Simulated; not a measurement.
# Calculated records

```xyz
5
Lattice="2.082 1.202 10.050 -2.082 1.202 10.050 0.000 -2.404 10.050" Properties=species:S:1:pos:R:3 pbc="T T T" subject="Bi2Se3 (R-3m) as a reference phase" method="plane-wave PAW DFT, r2SCAN; relaxation of a reference phase for chemical potentials; PAW set soft_1" program="unnamed code" settings="cutoff 500 eV, 7×7×7 k-mesh, smearing width 0.01 eV, PAW set soft 1" cost="1 run, 42 s in all on 4 threads of Intel Xeon Platinum 8259CL at 2.50GHz (Skylake/Cascade Lake), shared host (the runs of this entry)" formation_energy_from_bi_a7_rhombohedral_and_se_trigonal_grey_selenium="-0.430 eV/atom" volume_per_atom_start_and_end="30.36 and 30.19 Å³" cell_vectors_at_the_end_lengths="10.334, 10.334, 10.334 Å"
Bi    0.000    0.000   11.992
Bi    0.000    0.000   18.158
Se    2.082    1.202   10.050
Se    0.000    0.000    6.561
Se    0.000    0.000   23.589
```

```xyz
5
Lattice="2.223 1.284 4.717 -2.223 1.284 4.717 0.000 -2.567 4.717" Properties=species:S:1:pos:R:3 pbc="T T T" subject="The energy per atom of Li3Al2 (R-3m)" method="plane-wave PAW DFT, r2SCAN; relaxation of a reference phase for chemical potentials; PAW set soft_1" program="unnamed code" settings="cutoff 500 eV, 10×10×10 k-mesh, smearing width 0.05 eV, PAW set soft 1" cost="1 run, 22 s in all on 4 threads of Intel Xeon Platinum 8259CL at 2.50GHz (Skylake/Cascade Lake), shared host (the runs of this entry)" formation_energy_from_li_bcc_and_al_fcc="-0.192 eV/atom" volume_per_atom_start_and_end="16.03 and 16.16 Å³" cell_vectors_at_the_end_lengths="5.370, 5.370, 5.370 Å"
Li    0.000    0.000    8.443
Li    0.000    0.000    5.707
Li    2.223    1.284    4.717
Al    0.000    0.000    2.777
Al    0.000    0.000   11.372
```

[Logs are printed without paths, hosts, clocks, repeated set-up lines and the standing remarks that a program may print on its own settings, such as how far it seeks lower states.]

[Hosts, paths, dates, database ids (printed as entryN), source tags and the programs' standing remarks are cut or masked in the printed files.]
